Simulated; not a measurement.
# V_P in BP (F-43m), charge 0

How does the lattice of BP (F-43m) respond to V_P at charge 0, and which states lie at the filling edge? The model is a cell of 64 host atoms with 1 P taken out.

Calculated with an electronic-structure code; plane-wave PAW DFT, r2SCAN; relaxation and single points of a defect supercell.

## 1. The structure

The cell holds 63 atoms: 32 B and 31 P. Cell: a = 9.073 Å, b = 9.073 Å, c = 9.073 Å, α = 90.0°, β = 90.0°, γ = 90.0°. It derives from BP (space group F-43m). Nearest the centre at fractional (0.375, 0.375, 0.625): B26 at 1.96 Å, B41 at 1.96 Å, B12 at 1.96 Å, B56 at 1.96 Å, P14 at 3.21 Å, P13 at 3.21 Å, P15 at 3.21 Å, P7 at 3.21 Å.

Structure file:

```xyz
63
Lattice="9.0727 0.0000 0.0000 0.0000 0.0000 -9.0727 0.0000 9.0727 0.0000" Properties=species:S:1:pos:R:3 pbc="T T T"
B     0.0000    0.0000    0.0000
B     0.0000    2.2682   -2.2682
B     2.2682    2.2682    0.0000
B     2.2682    0.0000   -2.2682
P     1.1341    1.1341   -1.1341
P     1.1341    3.4023   -3.4023
P     3.4023    3.4023   -1.1341
P     3.4023    1.1341   -3.4023
B     0.0000    4.5364    0.0000
B     0.0000    6.8046   -2.2682
B     2.2682    6.8046    0.0000
B     2.2682    4.5364   -2.2682
P     1.1341    5.6705   -1.1341
P     1.1341    7.9386   -3.4023
P     3.4023    7.9386   -1.1341
B     0.0000    0.0000   -4.5364
B     0.0000    2.2682   -6.8046
B     2.2682    2.2682   -4.5364
B     2.2682    0.0000   -6.8046
P     1.1341    1.1341   -5.6705
P     1.1341    3.4023   -7.9386
P     3.4023    3.4023   -5.6705
P     3.4023    1.1341   -7.9386
B     0.0000    4.5364   -4.5364
B     0.0000    6.8046   -6.8046
B     2.2682    6.8046   -4.5364
B     2.2682    4.5364   -6.8046
P     1.1341    5.6705   -5.6705
P     1.1341    7.9386   -7.9386
P     3.4023    7.9386   -5.6705
P     3.4023    5.6705   -7.9386
B     4.5364    0.0000    0.0000
B     4.5364    2.2682   -2.2682
B     6.8046    2.2682    0.0000
B     6.8046    0.0000   -2.2682
P     5.6705    1.1341   -1.1341
P     5.6705    3.4023   -3.4023
P     7.9386    3.4023   -1.1341
P     7.9386    1.1341   -3.4023
B     4.5364    4.5364    0.0000
B     4.5364    6.8046   -2.2682
B     6.8046    6.8046    0.0000
B     6.8046    4.5364   -2.2682
P     5.6705    5.6705   -1.1341
P     5.6705    7.9386   -3.4023
P     7.9386    7.9386   -1.1341
P     7.9386    5.6705   -3.4023
B     4.5364    0.0000   -4.5364
B     4.5364    2.2682   -6.8046
B     6.8046    2.2682   -4.5364
B     6.8046    0.0000   -6.8046
P     5.6705    1.1341   -5.6705
P     5.6705    3.4023   -7.9386
P     7.9386    3.4023   -5.6705
P     7.9386    1.1341   -7.9386
B     4.5364    4.5364   -4.5364
B     4.5364    6.8046   -6.8046
B     6.8046    6.8046   -4.5364
B     6.8046    4.5364   -6.8046
P     5.6705    5.6705   -5.6705
P     5.6705    7.9386   -7.9386
P     7.9386    7.9386   -5.6705
P     7.9386    5.6705   -7.9386
```

Known beforehand: the electronic dielectric constant, 9.31, and the static one, 9.42, computed on the host (DFPT, PBEsol, on the r2SCAN cell), and a cell off the functional's own equilibrium shifts the ionic part.

The cell's shortest repeat is 9.1 Å.

The run is spin-polarised, with the moment locked to 1 μB.

## 2. Geometry, r2SCAN

Each atom starts 0.05 Å or so off its site in a random direction: a symmetric start keeps its symmetry, and would miss off-centre moves and Jahn–Teller distortions. Forces are taken at one point at (¼, ¼, ¼). The electron count is odd, so at least one spin is unpaired; this run locks the moment at 1 μB.

The input, q0_M1.relax/input.yaml:

```yaml
crystal:
  lattice:
    - [4.53637082, 0.0, 0.0]
    - [0.0, 0.0, -4.53637082]
    - [0.0, 4.53637082, 0.0]
  atoms:
    - { symbol: B, position: [0.0, 0.0, 0.0] }
    - { symbol: B, position: [0.0, 0.5, 0.5] }
    - { symbol: B, position: [0.5, 0.0, 0.5] }
    - { symbol: B, position: [0.5, 0.5, 0.0] }
    - { symbol: P, position: [0.25, 0.25, 0.25] }
    - { symbol: P, position: [0.25, 0.75, 0.75] }
    - { symbol: P, position: [0.75, 0.25, 0.75] }
    - { symbol: P, position: [0.75, 0.75, 0.25] }
  supercell: [2, 2, 2]
  defects: [{ vacancy: 15 }]
basis:
  ecutwfc: 500
  xc_grid: 2
hamiltonian:
  xc: r2scan
  pseudopotentials: { kind: paw, paw: { folder: soft_1 } }
kpoints:
  mp_grid: { grid: [1, 1, 1], shift: [0.25, 0.25, 0.25] }
magnetization:
  spin_polarized: true
  initial_magnetization: 1
  spin_locking: { lock_magnetization: hard }
scf:
  occupations: { method: fixed }
  max_iter: 60
output:
  forces: true
  charged_corrections: { epsilon: 9.31, static_epsilon: 9.42 }
relax:
  f_tol: 0.02
  max_steps: 80
  random_displacement: { amplitude: 0.05, seed: 8445 }
checkpoint:
  write: "../q0_M1.relax.run"
  compress: false
  write_wavefunctions: true
  write_every: 100000
```

Run with:

```bash
> dft run input.yaml --threads 4 --pin off --max-ram 7536MiB --backend cpu --events-out ev --progress --plain --runs-dir out
```

Numbers of over 12 decimals in the logs are rounded to 6 here.

Log:

```text
[... repeated set-up lines and file paths are left out, and long positions are rounded to six places ...]
Warning: This run holds its total moment fixed (magnetization.spin_locking.lock_magnetization: hard) and mixes its density by anderson or broyden (scf.mixing.algorithm, typed or taken by auto). [...]
Engine: dft, aarch64-unknown-linux-gnu
Pseudopotentials: kind: paw
Pseudopotential: B, paw, valence charge 3, recommended cutoff 500 eV (meta_gga), soft_1/B.paw
Pseudopotential: P, paw, valence charge 5, recommended cutoff 500 eV (meta_gga), soft_1/P.paw
Functional definition: r2SCAN
  parameter k0 = 0.174
  parameter k1 = 0.065
  parameter a1 = 4.9479
  exchange = r2scan_x(k0 = k0, k1 = k1, a1 = a1)
  correlation = r2scan_c
Crystal: 63 atoms, lattice volume = 746.819 Å³
Basis set: ecut = 500 eV, 18949 PW (Γ), exchange–correlation on 144×144×144 points (8 copies of the dense FFT grid, shifted against one another)
Bands: 189, of which v1, the nominal top of the filled ones, is band 126 counted from 1 (125 counted from 0)
Symmetry: 1 space group operations
k-points: 1
Non-local potential: B, projectors of the file, l = 0: 2, l = 1: 2, l = 2: 1
Non-local potential: P, projectors of the file, l = 0: 2, l = 1: 2, l = 2: 1
PAW form: soft (Blöchl's): semilocal exchange-correlation on the pseudo side does not see the compensation charge
PAW frozen core: B, regenerated for the run's functional (the file was generated under x = pbe(κ = 0.804, μ = 0.219515), c = pbe(β = 0.066725))
PAW frozen core: P, regenerated for the run's functional (the file was generated under x = pbe(κ = 0.804, μ = 0.219515), c = pbe(β = 0.066725))
PAW one-centre angular grid: B, 302 points (default); XC on 223 of its mesh's 2233 points in the sphere
PAW one-centre angular grid: P, 302 points (default); XC on 160 Gauss nodes
Initial density: superposition of atomic densities (chi_scale 0.1, normalization cell)
Starting moments: Σ|m| = 1 μB on 63 of 63 sites
Initial wavefunctions: pseudopotential atomic-orbital guess
Functional: x = r2scan, c = r2scan; τ floored in thin density (d = 2e-4 eV/Å³)
SCF iter   1: F=—  HF=-28577.680418 eV  |F-HF|=—  |Δ(HF+E_count)|=         —  Δρ=4.20e-2 (↑4.20e-2 ↓4.20e-2)  dr2=5.56e1  dr2_τ=1.61e0  dr2_m=8.30e-2  M=1.000 μB ∫|m|=1.011 μB  β_m=1.20  ethr=3.10e-3  ⟨swp⟩=5.0  Hψ=1350  notcnv=0  defer=122
preconditioner: auto → Resta (q_TF=auto, 2.275 Å⁻¹)  ε∞=4.5  [insulator: Δε(μ)=0.431 eV  Ē_g=11.542 eV  n_scr=146 (ndim 8)  ℏωp=21.5 eV  f_vac=0.000  ε∞_Penn≈4.5]
spin=Collinear: Resta preconditioning applied to the charge; magnetization (m = ρ↑ − ρ↓) channel mixes plain (no charge-response kernel on spin).
SCF iter   2: F=—  HF=-28570.741876 eV  |F-HF|=—  |Δ(HF+E_count)|=    6.94e0  Δρ=2.91e-2 (↑2.91e-2 ↓2.90e-2)  dr2=2.52e1  dr2_τ=5.48e-2  dr2_m=7.50e-3  M=1.000 μB ∫|m|=1.189 μB  β_m=1.20  ethr=3.10e-3  ⟨swp⟩=2.0  Hψ=600  notcnv=0  defer=123  κ⁻¹=1.0e0(r=1)
SCF iter   3: F=—  HF=-28567.076148 eV  |F-HF|=—  |Δ(HF+E_count)|=    3.67e0  Δρ=1.04e-2 (↑1.04e-2 ↓1.04e-2)  dr2=2.92e0  dr2_τ=2.48e-2  dr2_m=8.99e-3  M=1.000 μB ∫|m|=1.324 μB  β_m=1.20  ethr=3.10e-3  ⟨swp⟩=2.0  Hψ=527  notcnv=0  defer=121  κ⁻¹=6.5e-2(r=2)
SCF iter   4: F=—  HF=-28567.001545 eV  |F-HF|=—  |Δ(HF+E_count)|=   7.46e-2  Δρ=4.93e-3 (↑4.93e-3 ↓4.91e-3)  dr2=7.58e-1  dr2_τ=2.18e-3  dr2_m=3.32e-4  M=1.000 μB ∫|m|=1.311 μB  β_m=1.20  ethr=1.16e-3  ⟨swp⟩=3.0  Hψ=579  notcnv=0  defer=123  κ⁻¹=8.4e-3(r=3)
SCF iter   5: F=—  HF=-28566.966167 eV  |F-HF|=—  |Δ(HF+E_count)|=   3.54e-2  Δρ=1.15e-3 (↑1.10e-3 ↓1.15e-3)  dr2=2.83e-2  dr2_τ=4.55e-4  dr2_m=1.27e-3  M=1.000 μB ∫|m|=1.321 μB  β_m=1.20  ethr=3.02e-4  ⟨swp⟩=3.0  Hψ=474  notcnv=0  defer=123  κ⁻¹=8.2e-4(r=4)
SCF iter   6: F=—  HF=-28566.980839 eV  |F-HF|=—  |Δ(HF+E_count)|=   1.47e-2  Δρ=7.10e-4 (↑6.93e-4 ↓7.10e-4)  dr2=8.38e-3  dr2_τ=2.15e-4  dr2_m=4.76e-5  M=1.000 μB ∫|m|=1.358 μB  β_m=1.20  ethr=1.13e-5  ⟨swp⟩=3.0  Hψ=522  notcnv=0  defer=123  κ⁻¹=1.1e-4(r=5)
SCF iter   7: F=—  HF=-28566.984879 eV  |F-HF|=—  |Δ(HF+E_count)|=   4.04e-3  Δρ=3.42e-4 (↑3.42e-4 ↓3.29e-4)  dr2=1.64e-3  dr2_τ=4.44e-5  dr2_m=6.12e-5  M=1.000 μB ∫|m|=1.386 μB  β_m=1.20  ethr=3.34e-6  ⟨swp⟩=2.5  Hψ=567  notcnv=0  defer=123  κ⁻¹=3.0e-5(r=6)
SCF iter   8: F=—  HF=-28566.986456 eV  |F-HF|=—  |Δ(HF+E_count)|=   1.58e-3  Δρ=1.29e-4 (↑1.29e-4 ↓1.10e-4)  dr2=3.05e-4  dr2_τ=2.95e-6  dr2_m=8.59e-6  M=1.000 μB ∫|m|=1.398 μB  β_m=1.20  ethr=6.55e-7  ⟨swp⟩=3.0  Hψ=523  notcnv=0  defer=123  κ⁻¹=5.6e-6(r=7)
SCF iter   9: F=—  HF=-28566.986651 eV  |F-HF|=—  |Δ(HF+E_count)|=   1.94e-4  Δρ=5.75e-5 (↑5.75e-5 ↓4.10e-5)  dr2=7.60e-5  dr2_τ=4.18e-7  dr2_m=3.36e-6  M=1.000 μB ∫|m|=1.408 μB  β_m=1.20  ethr=1.22e-7  ⟨swp⟩=3.0  Hψ=515  notcnv=0  defer=123  κ⁻¹=1.6e-6(r=8)
SCF iter  10: F=—  HF=-28566.986702 eV  |F-HF|=—  |Δ(HF+E_count)|=   5.12e-5  Δρ=3.39e-5 (↑3.39e-5 ↓2.04e-5)  dr2=1.91e-5  dr2_τ=2.12e-7  dr2_m=1.58e-6  M=1.000 μB ∫|m|=1.418 μB  β_m=1.20  ethr=3.03e-8  ⟨swp⟩=3.0  Hψ=540  notcnv=0  defer=123  κ⁻¹=2.8e-7(r=8)
SCF iter  11: F=—  HF=-28566.986731 eV  |F-HF|=—  |Δ(HF+E_count)|=   2.89e-5  Δρ=2.44e-5 (↑2.44e-5 ↓1.22e-5)  dr2=8.47e-6  dr2_τ=6.81e-8  dr2_m=9.05e-7  M=1.000 μB ∫|m|=1.426 μB  β_m=1.20  ethr=3.98e-9  ⟨swp⟩=6.0  Hψ=1168  notcnv=0  κ⁻¹=1.0e-6(r=8)
SCF iter  12: F=—  HF=-28566.986752 eV  |F-HF|=—  |Δ(HF+E_count)|=   2.14e-5  Δρ=1.72e-5 (↑1.72e-5 ↓8.72e-6)  dr2=4.46e-6  dr2_τ=3.19e-8  dr2_m=4.87e-7  M=1.000 μB ∫|m|=1.434 μB  β_m=1.20  ethr=3.37e-9  ⟨swp⟩=6.0  Hψ=1139  notcnv=0  κ⁻¹=7.1e-7(r=8)
SCF iter  13: F=—  HF=-28566.986765 eV  |F-HF|=—  |Δ(HF+E_count)|=   1.30e-5  Δρ=1.07e-5 (↑1.07e-5 ↓6.62e-6)  dr2=2.11e-6  dr2_τ=2.97e-8  dr2_m=1.54e-7  M=1.000 μB ∫|m|=1.441 μB  β_m=1.20  ethr=1.78e-9  ⟨swp⟩=6.0  Hψ=1137  notcnv=0  κ⁻¹=1.4e-5(r=8)
SCF iter  14: F=-28566.986769 eV  HF=-28566.986769 eV  |F-HF|=7.63e-8  |Δ(HF+E_count)|=   4.22e-6  Δρ=4.88e-6 (↑4.88e-6 ↓4.01e-6)  dr2=4.64e-7  dr2_τ=1.27e-8  dr2_m=3.32e-8  M=1.000 μB ∫|m|=1.446 μB  ethr=8.39e-10  ⟨swp⟩=6.0  Hψ=1106  notcnv=0
SCF 1 converged in 14 iterations: F = -28566.986769 eV  dr2 = 4.64e-7
  greatest PAW one-centre occupation: 0.766 electrons in one spin orbital (limit 2), on the P atom at site 22 (counted from 0), in its partial waves of l = 0
relax step   1: F+E_penalty+E_count = -28566.98676914 eV  Δ(F+E_penalty+E_count) = +0.000e0 eV  max|allowed force component| = 1.866e0 eV/Å  Δτ_max = 0.0000 Å  (14 SCF iters, dr2 threshold 1.00e-5 eV, accepted)
[... the SCF cycles and remarks between the steps are left out from here to the last step ...]
[...]
SCF iter   5: F=—  HF=-28569.155133 eV  |F-HF|=—  |Δ(HF+E_count)|=   1.75e-5  Δρ=2.56e-5 (↑2.56e-5 ↓2.56e-5)  dr2=1.68e-5  dr2_τ=8.43e-8  dr2_m=4.46e-7  M=1.000 μB ∫|m|=1.232 μB  β_m=1.20  ethr=1.17e-7  ⟨swp⟩=3.0  Hψ=453  notcnv=0  defer=117  κ⁻¹=9.3e-4(r=4)
SCF iter   6: F=—  HF=-28569.155684 eV  |F-HF|=—  |Δ(HF+E_count)|=   5.51e-4  Δρ=1.49e-5 (↑1.45e-5 ↓1.49e-5)  dr2=5.58e-6  dr2_τ=2.78e-8  dr2_m=1.10e-7  M=1.000 μB ∫|m|=1.232 μB  β_m=1.20  ethr=6.69e-9  ⟨swp⟩=3.0  Hψ=513  notcnv=0  defer=117  κ⁻¹=3.6e-4(r=5)
SCF iter   7: F=—  HF=-28569.155687 eV  |F-HF|=—  |Δ(HF+E_count)|=   2.73e-6  Δρ=7.04e-6 (↑7.04e-6 ↓6.49e-6)  dr2=1.08e-6  dr2_τ=6.60e-9  dr2_m=5.45e-8  M=1.000 μB ∫|m|=1.232 μB  β_m=1.20  ethr=2.22e-9  ⟨swp⟩=3.0  Hψ=516  notcnv=0  defer=117  κ⁻¹=5.5e-5(r=6)
SCF iter   8: F=—  HF=-28569.155688 eV  |F-HF|=—  |Δ(HF+E_count)|=   1.13e-6  Δρ=3.11e-6 (↑3.11e-6 ↓2.58e-6)  dr2=2.17e-7  dr2_τ=1.83e-9  dr2_m=1.64e-8  M=1.000 μB ∫|m|=1.232 μB  β_m=1.20  ethr=4.29e-10  ⟨swp⟩=3.5  Hψ=525  notcnv=0  defer=117  κ⁻¹=1.3e-5(r=7)
SCF iter   9: F=—  HF=-28569.155688 eV  |F-HF|=—  |Δ(HF+E_count)|=   3.28e-7  Δρ=2.07e-6 (↑2.07e-6 ↓1.57e-6)  dr2=6.28e-8  dr2_τ=7.03e-10  dr2_m=1.02e-8  M=1.000 μB ∫|m|=1.232 μB  β_m=1.20  ethr=3.98e-11  ⟨swp⟩=6.0  Hψ=1178  notcnv=0  κ⁻¹=3.2e-6(r=8)
SCF iter  10: F=—  HF=-28569.155688 eV  |F-HF|=—  |Δ(HF+E_count)|=   2.17e-7  Δρ=1.29e-6 (↑1.29e-6 ↓8.61e-7)  dr2=2.11e-8  dr2_τ=2.50e-10  dr2_m=4.32e-9  M=1.000 μB ∫|m|=1.232 μB  β_m=1.20  ethr=2.50e-11  ⟨swp⟩=6.0  Hψ=1135  notcnv=0  κ⁻¹=8.9e-7(r=8)
SCF iter  11: F=—  HF=-28569.155689 eV  |F-HF|=—  |Δ(HF+E_count)|=   9.78e-8  Δρ=8.70e-7 (↑8.70e-7 ↓5.50e-7)  dr2=8.13e-9  dr2_τ=1.15e-10  dr2_m=2.23e-9  M=1.000 μB ∫|m|=1.232 μB  β_m=1.20  ethr=8.41e-12  ⟨swp⟩=6.0  Hψ=1086  notcnv=0  κ⁻¹=3.4e-6(r=8)
SCF iter  12: F=—  HF=-28569.155689 eV  |F-HF|=—  |Δ(HF+E_count)|=   6.62e-8  Δρ=4.75e-7 (↑4.75e-7 ↓3.03e-7)  dr2=2.24e-9  dr2_τ=3.89e-11  dr2_m=6.62e-10  M=1.000 μB ∫|m|=1.232 μB  β_m=1.20  ethr=3.24e-12  ⟨swp⟩=6.0  Hψ=1086  notcnv=0  κ⁻¹=3.3e-6(r=8)
SCF iter  13: F=-28569.155689 eV  HF=-28569.155689 eV  |F-HF|=1.59e-9  |Δ(HF+E_count)|=   1.67e-8  Δρ=3.13e-7 (↑3.13e-7 ↓2.21e-7)  dr2=1.08e-9  dr2_τ=1.60e-11  dr2_m=2.62e-10  M=1.000 μB ∫|m|=1.232 μB  ethr=1.00e-12  ⟨swp⟩=5.0  Hψ=941  notcnv=0
SCF 5 converged in 13 iterations: F = -28569.155689 eV  dr2 = 1.08e-9
relax step   5: F+E_penalty+E_count = -28569.15568865 eV  Δ(F+E_penalty+E_count) = -5.929e-3 eV  max|allowed force component| = 6.759e-3 eV/Å  Δτ_max = 0.0109 Å  (13 SCF iters, accepted)
NSCF: frozen V_eff on 1 k-points
the band table was solved once a step of the walk had ended and its energy, with any forces and stress, was formed, with the checks that follow a solve (2211 applications of the Hamiltonian). They found nothing against the state; [...]
iter 1 solved again at ethr=1.00e-12 eV; its pass at ethr=3.10e-3 eV (dr2=1.10e-9 eV) is discarded
SCF iter   1: F=—  HF=-28569.155689 eV  |F-HF|=—  |Δ(HF+E_count)|=         —  Δρ=3.13e-7 (↑3.13e-7 ↓2.21e-7)  dr2=1.08e-9  dr2_τ=1.61e-11  dr2_m=2.62e-10  M=1.000 μB ∫|m|=1.232 μB  β_m=1.20  ethr=1.00e-12  ⟨swp⟩=3.0  Hψ=1352  notcnv=0
SCF iter   2: F=-28569.155689 eV  HF=-28569.155689 eV  |F-HF|=1.34e-9  |Δ(HF+E_count)|=   2.21e-9  Δρ=2.69e-7 (↑2.69e-7 ↓1.76e-7)  dr2=7.71e-10  dr2_τ=1.16e-11  dr2_m=1.93e-10  M=1.000 μB ∫|m|=1.232 μB  ethr=1.00e-12  ⟨swp⟩=3.0  Hψ=640  notcnv=0
SCF 6 converged in 2 iterations: F = -28569.155689 eV  dr2 = 7.71e-10
NSCF: frozen V_eff on 1 k-points
the band table was solved once a step of the walk had ended and its energy, with any forces and stress, was formed, with the checks that follow a solve (1357 applications of the Hamiltonian). They found nothing against the state; [...]
SCF converged after 2 iterations
Stability not checked: this state was not tested for a lower state beside it, because the mixer in use, unlike msr1, does not test its closes by its own steps (another_mixer; see scf.mixing.algorithm and scf.lower_state_search)
Magnetization: 1.0000 μB (126.0000 up, 125.0000 down)
Absolute magnetization: 1.2363 μB (∫|ρ↑−ρ↓|, with the PAW one-centre terms)
Spin contamination: 0.0099 ħ² per cell (⟨S²⟩ above its minimum at these occupations)
Per-site moments (μB) at R_I (Å): [(0.00063311, 0.810733), (0.023955, 0.804774), (0.023954, 0.804764), [... 60 left out ...]
Free energy (F): -28569.155689 eV
Harris-Foulkes:  -28569.155689 eV  (|F-HF|=1.34e-9)
Internal energy: -28569.155689 eV  (E = F + TS)
E sigma→0 (E₀):  -28569.155689 eV
Fermi energy:    9.466366 (↑ 9.466366, ↓ 8.408230) eV
--- Per-component energies (eV) ---
  E_band       = 525.411704
  E_kinetic    = 3779.346067
  E_local      = -2152.518962  (includes V_loc(G=0)·N_el)
  E_nonlocal   = 1214.444793
  E_hartree    = 631.151357
  E_xc         = -3173.919376
  E_vxc        = -3413.882470  (∫ρ·V_xc dr)
  E_paw        = -20093.801359  (= ΣΔE_a)
  E_vpaw       = -319.367519  (= ΣTr[D̂ρ^β])
  E_aug_tail   = 0.000009  (compensation charges beyond the density's cutoff)
  E_vtau       = 155.086977  (kinetic-family band-sum trace: ∫τ·v_τ [+ j·A + Jᵃ·Aᵃ] dr)
  E_ewald      = -8770.451958
  E_core_change = -3.406261  (= ΣΔE_core)
  E_smearing   = -0.000000  (= −TS)
  E_closure    = 0.000000  (closes the sum)
  Σ components = -28569.155689   (vs F -28569.155689, Δ=0.00e0)
--- Forces (eV/Å), atoms counted from 1 ---
  atom   1  B     -0.00121632     0.00095830     0.00191717
  atom   2  B      0.00050464    -0.00037474    -0.00009681
  [... 4 atoms left out ...]
  atom   7  P     -0.00090613    -0.00194416     0.00315347
  [... 4 atoms left out ...]
  atom  12  B      0.00142914    -0.00187246    -0.00242289
  atom  13  P     -0.00226724     0.00273231     0.00232188
  atom  14  P     -0.00167974     0.00136118    -0.00283402
  atom  15  P      0.00334556     0.00022988    -0.00209462
  [... 10 atoms left out ...]
  atom  26  B      0.00156601    -0.00005678    -0.00026628
  [... 1 atom left out ...]
  atom  28  P      0.00045563     0.00221477    -0.00193433
  [... 12 atoms left out ...]
  atom  41  B      0.00184197     0.00537406     0.00376669
  [... 2 atoms left out ...]
  atom  44  P     -0.00299625     0.00163781    -0.00123467
  [... 11 atoms left out ...]
  atom  56  B      0.00041706    -0.00675806    -0.00228568
  [... 7 atoms left out ...]
  max |Σ_I F_I| component: 1.81e-3 eV/Å
--- Band table (eV) ---
  k-point 0 ↑: bands = ["-7.0331", "-6.3017", "-6.3015", "-6.1711", [... 181 left out ...] "15.0560", "15.0563", "15.3137", "15.3393"]
  k-point 0 ↓: bands = ["-7.0205", "-6.2950", "-6.2949", "-6.1481", [... 181 left out ...] "15.0663", "15.0666", "15.3210", "15.3720"]
--- Relaxed structure (5 steps of the walk, 4 accepted, 0 SCFs on fresh bases) ---
  F+E_penalty+E_count = -28569.15568865 eV   max|allowed force component| = 6.759e-3 eV/Å
  atoms:
    - { symbol: B, position: [-0.000148, 3.8029983589995826e-5, -0.000733] }
    - { symbol: B, position: [-0.001026, 0.250194, 0.248787] }
    [... 4 atoms left out ...]
    - { symbol: P, position: [0.373103, 0.125544, 0.375178] }
    [... 4 atoms left out ...]
    - { symbol: B, position: [0.238015, 0.238192, 0.487856] }
    - { symbol: P, position: [0.125357, 0.125534, 0.622925] }
    - { symbol: P, position: [0.127605, 0.373284, 0.872166] }
    - { symbol: P, position: [0.373118, 0.127795, 0.872134] }
    [... 10 atoms left out ...]
    - { symbol: B, position: [0.244157, 0.508971, 0.758607] }
    [... 1 atom left out ...]
    - { symbol: P, position: [0.127593, 0.622522, 0.622915] }
    [... 12 atoms left out ...]
    - { symbol: B, position: [0.508728, 0.244446, 0.758483] }
    [... 2 atoms left out ...]
    - { symbol: P, position: [0.622358, 0.127785, 0.622905] }
    [... 11 atoms left out ...]
    - { symbol: B, position: [0.508737, 0.508891, 0.494110] }
    [... 7 atoms left out ...]
```

Wall time 3.4 min (4 threads of Arm Neoverse V1, shared host); peak memory 2.4 GiB; 13 min of CPU time.

Step by step:

```
step  energy less that of the first step (eV)  largest force component (eV/Å)
   1                                   0.0000                          1.8658
   2                                  -1.6755                          1.1042
   3                                  -2.1630                          0.1169
   4                                  -2.1440                          0.2863
   5                                  -2.1689                          0.0068
```

Relaxation step 4 was tried and not accepted.

The atoms that moved most (Å, from the sites as typed, ahead of the random displacement, the mean shift of all atoms taken out):

```csv
atom,dx,dy,dz,length
B12,-0.107,-0.107,0.107,0.185
B26,-0.051,0.082,-0.082,0.126
B56,0.081,-0.050,-0.081,0.125
B41,0.081,0.081,0.050,0.125
P15,-0.015,-0.022,-0.026,0.037
P22,-0.015,0.026,0.022,0.037
P37,-0.022,0.026,0.015,0.037
P44,-0.022,-0.015,-0.026,0.037
```

The largest force component ends at 0.0068 eV/Å, within the tolerance of 0.02 eV/Å. The energy fell by 2.17 eV, counted from the randomly displaced start.

The atoms nearest to the centre after the run:

```csv
atom,distance (Å)
B41,2.084
B26,2.087
B56,2.088
B12,2.153
P15,3.171
P14,3.173
P44,3.173
P37,3.175
P28,3.175
P22,3.176
P45,3.201
P13,3.202
P30,3.202
P7,3.203
P60,3.204
P6,3.204
```

(Part 1 of 2 ends here.)

[Logs are printed without paths, hosts, clocks, repeated set-up lines and the standing remarks that a program may print on its own settings, such as how far it seeks lower states.]

[Hosts, paths, dates, database ids (printed as entryN), source tags and the programs' standing remarks are cut or masked in the printed files.]

[A defect's name tells the site on which it was built; relaxed atoms can leave that site.]

[For some hosts the program warned that the k-mesh of the response run may be too coarse for force constants and the static dielectric constant; such warnings are not shown here.]
